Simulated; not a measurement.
**A convergence test on Sr2Ta2O7 (Cmcm): k mesh of the hybrid**

Wanted: the cheapest k mesh of the hybrid that holds the HSE06 gap of Sr2Ta2O7 (Cmcm).

Calculated with an electronic-structure code; DFT, HSE06, plane waves, PAW.

Most raw output is cut from this account.

## (1) The starting structure

It takes space group Cmcm (No. 63, orthorhombic). The conventional cell has a = 3.961 Å, b = 27.373 Å, c = 5.711 Å, α = 90.00°, β = 90.00°, γ = 90.00°. Nearest to Sr lie 6 O at 2.49 to 2.58 Å. Nearest to Sr lie 12 O at 2.62 to 2.86 Å. Nearest to Ta lie 6 O at 1.87 to 2.15 Å. Ta has 6 O at 1.91 to 2.07 Å nearest. Nearest to O lie 2 Ta at 2.07 Å and 4 Sr at 2.84 Å. Nearest to O lie 2 Ta at 1.99 Å and 3 Sr at 2.73 to 2.86 Å. Farther neighbours and most contacts between anions are not listed.

The cell and positions are those that the Materials Project relaxed with its own functionals (PBE, PBE+U or r2SCAN), kept fixed. Spin-orbit coupling is left out unless a step names it. The default PAW set here is soft_2. Its files were made with PBE.

## (2) k mesh of the hybrid: 2×2×2

The input, input.yaml:

```yaml
crystal:
  lattice:
    - [1.98040119, -13.6865885, 0.0]
    - [1.98040119, 13.6865885, 0.0]
    - [0.0, 0.0, 5.7114251]
  atoms:
    - { symbol: Sr, position: [0.28630084, 0.71369916, 0.75] }
    - { symbol: Sr, position: [0.71369916, 0.28630084, 0.25] }
    - { symbol: Sr, position: [0.44684556, 0.55315444, 0.25] }
    - { symbol: Sr, position: [0.55315444, 0.44684556, 0.75] }
    - { symbol: Ta, position: [0.84052799, 0.15947201, 0.25] }
    - { symbol: Ta, position: [0.15947201, 0.84052799, 0.75] }
    - { symbol: Ta, position: [0.94508996, 0.05491004, 0.75] }
    - { symbol: Ta, position: [0.05491004, 0.94508996, 0.25] }
    - { symbol: O, position: [0.0, 0.0, 0.0] }
    - { symbol: O, position: [0.0, 0.0, 0.5] }
    - { symbol: O, position: [0.54672489, 0.45327511, 0.25] }
    - { symbol: O, position: [0.45327511, 0.54672489, 0.75] }
    - { symbol: O, position: [0.90089705, 0.09910295, 0.0081092] }
    - { symbol: O, position: [0.09910295, 0.90089705, 0.9918908] }
    - { symbol: O, position: [0.09910295, 0.90089705, 0.5081092] }
    - { symbol: O, position: [0.90089705, 0.09910295, 0.4918908] }
    - { symbol: O, position: [0.79384552, 0.20615448, 0.48829209] }
    - { symbol: O, position: [0.20615448, 0.79384552, 0.51170791] }
    - { symbol: O, position: [0.20615448, 0.79384552, 0.98829209] }
    - { symbol: O, position: [0.79384552, 0.20615448, 0.01170791] }
    - { symbol: O, position: [0.35098329, 0.64901671, 0.25] }
    - { symbol: O, position: [0.64901671, 0.35098329, 0.75] }
kpoints:
  mp_grid: { grid: [2, 2, 2] }
  band_path:
    path:
      - [0.0, 0.0, 0.0]
      - [-0.5, 0.5, 0.0]
      - [-0.25523427, 0.74476573, 0.0]
      - [0.25523427, 0.25523427, 0.0]
      - [0.0, 0.0, 0.5]
      - [0.25523427, 0.25523427, 0.5]
      - [-0.25523427, 0.74476573, 0.5]
      - [-0.5, 0.5, 0.5]
    npoints: 1
hamiltonian:
  xc: hse06
scf:
  occupations: { method: fixed }
  n_extra_bands: 11
output:
  eigenvalues: true
```

Run with:

```bash
$ dft run input.yaml --threads 24 --pin off --max-ram 82944MiB --backend cuda --events-out ev --progress --plain --runs-dir out --devices 1 --max-vram 78GiB
```

Elapsed: 13 s, on 1 × NVIDIA GB200 (shared by 2 runs) with 24 threads of Arm Neoverse V2, shared host; peak memory 2 GiB; 77 s of CPU time.

Numbers from this step:

```
gap                     : 4.442 eV
valence top at          : Γ
conduction bottom at    : Γ
least direct gap        : 4.442 eV
exact-exchange fraction : 0.25
```

The gap is direct, at Γ.

## (3) k mesh of the hybrid: 4×4×2

Changes to input.yaml since step 2:

```diff
@@ -29,3 +29,3 @@
 kpoints:
-  mp_grid: { grid: [2, 2, 2] }
+  mp_grid: { grid: [4, 4, 2] }
   band_path:
```

Run time: 21 s. Hardware: 1 × NVIDIA GB200 (shared by 2 runs) with 24 threads; peak memory 3.1 GiB; 4.2 min of CPU time.

Numbers from this step:

```
gap                  : 4.426 eV
valence top at       : Γ
conduction bottom at : Γ
least direct gap     : 4.426 eV
```

The gap is 4.426 eV, −0.015 eV from the run before at this level.

## (4) k mesh of the hybrid: 6×6×4

Changes to input.yaml since step 3:

```diff
@@ -29,3 +29,3 @@
 kpoints:
-  mp_grid: { grid: [4, 4, 2] }
+  mp_grid: { grid: [6, 6, 4] }
   band_path:
```

The job ended after 65 s (1 × NVIDIA GB200 (shared by 2 runs) with 24 threads; peak memory 6.4 GiB).

This step gave:

```
gap                  : 4.427 eV
valence top at       : Γ
conduction bottom at : Γ
least direct gap     : 4.427 eV
```

The gap is 4.427 eV, as in the run before at this level.

## (5) The series

Differences are against the last row; a negative gap means that bands overlap, and a run with a band path holds that path's time. Times are wall times on 1 × NVIDIA GB200 (shared by 2 runs) with 24 threads of Arm Neoverse V2, shared host, good to a factor of about two.

```tsv
k mesh of the hybrid	gap (eV)	direct gap (eV)	gap error (eV)	energy error (meV/atom)	irreducible k	time
2×2×2	4.442	4.442	+0.015	+15.7	6	13 s
4×4×2	4.426	4.426	−0.0004	+1.4	14	21 s
6×6×4	4.427	4.427	+0.000	+0.0	39	65 s
```

## (6) Summary of results

| Property | Result |
| --- | --- |
| 2×2×2 | 4.442 eV |
| 4×4×2 | 4.426 eV |
| 6×6×4 | 4.427 eV |

The gap holds to 0.02 eV from 2×2×2 on, the cheapest setting tried. At 2×2×2 the gap is off by +0.015 eV and the energy by +16 meV/atom. The gap is read over the mesh and added points near the edges, so meshes differ mainly through the density and, for a hybrid, the exchange operator.

[Paths, hosts, dates, memory and timing lines, banners, echoed tables and standing remarks are left out of the program output.]

[Logs are printed without paths, hosts, clocks, repeated set-up lines and the standing remarks that a program may print on its own settings, such as how far it seeks lower states.]

[Runs of the session that timed out or met a known fault of the program may be left out.]

[Cells called generated may have been cut or substituted from an entry of the Crystallography Open Database or the Materials Project.]

[Hosts, paths, dates, database ids (printed as entryN), source tags and the programs' standing remarks are cut or masked in the printed files.]
